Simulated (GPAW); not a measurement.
Cs2O (R-3m), treated twice.

```
Cs O
1.0
     2.12800    1.22860    6.33000
    -2.12800    1.22860    6.33000
     0.00000   -2.45720    6.33000
Cs O
2 1
Direct
  0.25600 0.25600 0.25600
  0.74400 0.74400 0.74400
  0.00000 0.00000 0.00000
```

The cell and positions come from the Crystallography Open Database and are kept as given unless a step says otherwise. Spin-orbit coupling is left out unless a run names it.

The first (GPAW, G0W0 on LDA, PAW, 4×4×4 mesh, 79 bands, screening to 50 eV, Godby-Needs plasmon pole) moved the gap on the mesh from 0.95 eV to 1.62 eV.

What gap does the second give (GPAW, G0W0 with rALDA vertex on LDA, PAW, 4×4×4 mesh, 37 bands, screening to 30 eV, Godby-Needs plasmon pole)?

2.12 eV, that is +0.50 eV from the first. 

These stock PAW sets were not made for GW.

In the G0W0 with rALDA vertex run levels were corrected at 2 k points alone, so a gap called «on the mesh» is the least over those, and an edge elsewhere would be missed.

Wall times in the study that this comes from, which may hold more runs than are used here (GPAW, LDA, Cs2O, 3 atoms, k-mesh 4×4×4, cutoff 600 eV), all on 4 MPI ranks of Arm Neoverse V1, shared host:

| run | bands | screening cutoff | frequencies | wall time |
| --- | --- | --- | --- | --- |
| states at fixed density | 89 | – | – | 62 s |
| GW | 79 | 50 eV | plasmon pole | 24 min |
| GW | 37 | 30 eV | plasmon pole | 2.4 min |

Each time is that of one step. Some steps read the files of earlier runs, which need not all be listed here.

[Paths, hosts, dates, memory and timing lines, banners, echoed tables and standing remarks are left out of the program output.]

[Logs are printed without paths, hosts, clocks, repeated set-up lines and the standing remarks that a program may print on its own settings, such as how far it seeks lower states.]

[Runs of the session that timed out or met a known fault of the program may be left out.]

[Hosts, paths, dates, database ids (printed as entryN), source tags and the programs' standing remarks are cut or masked in the printed files.]
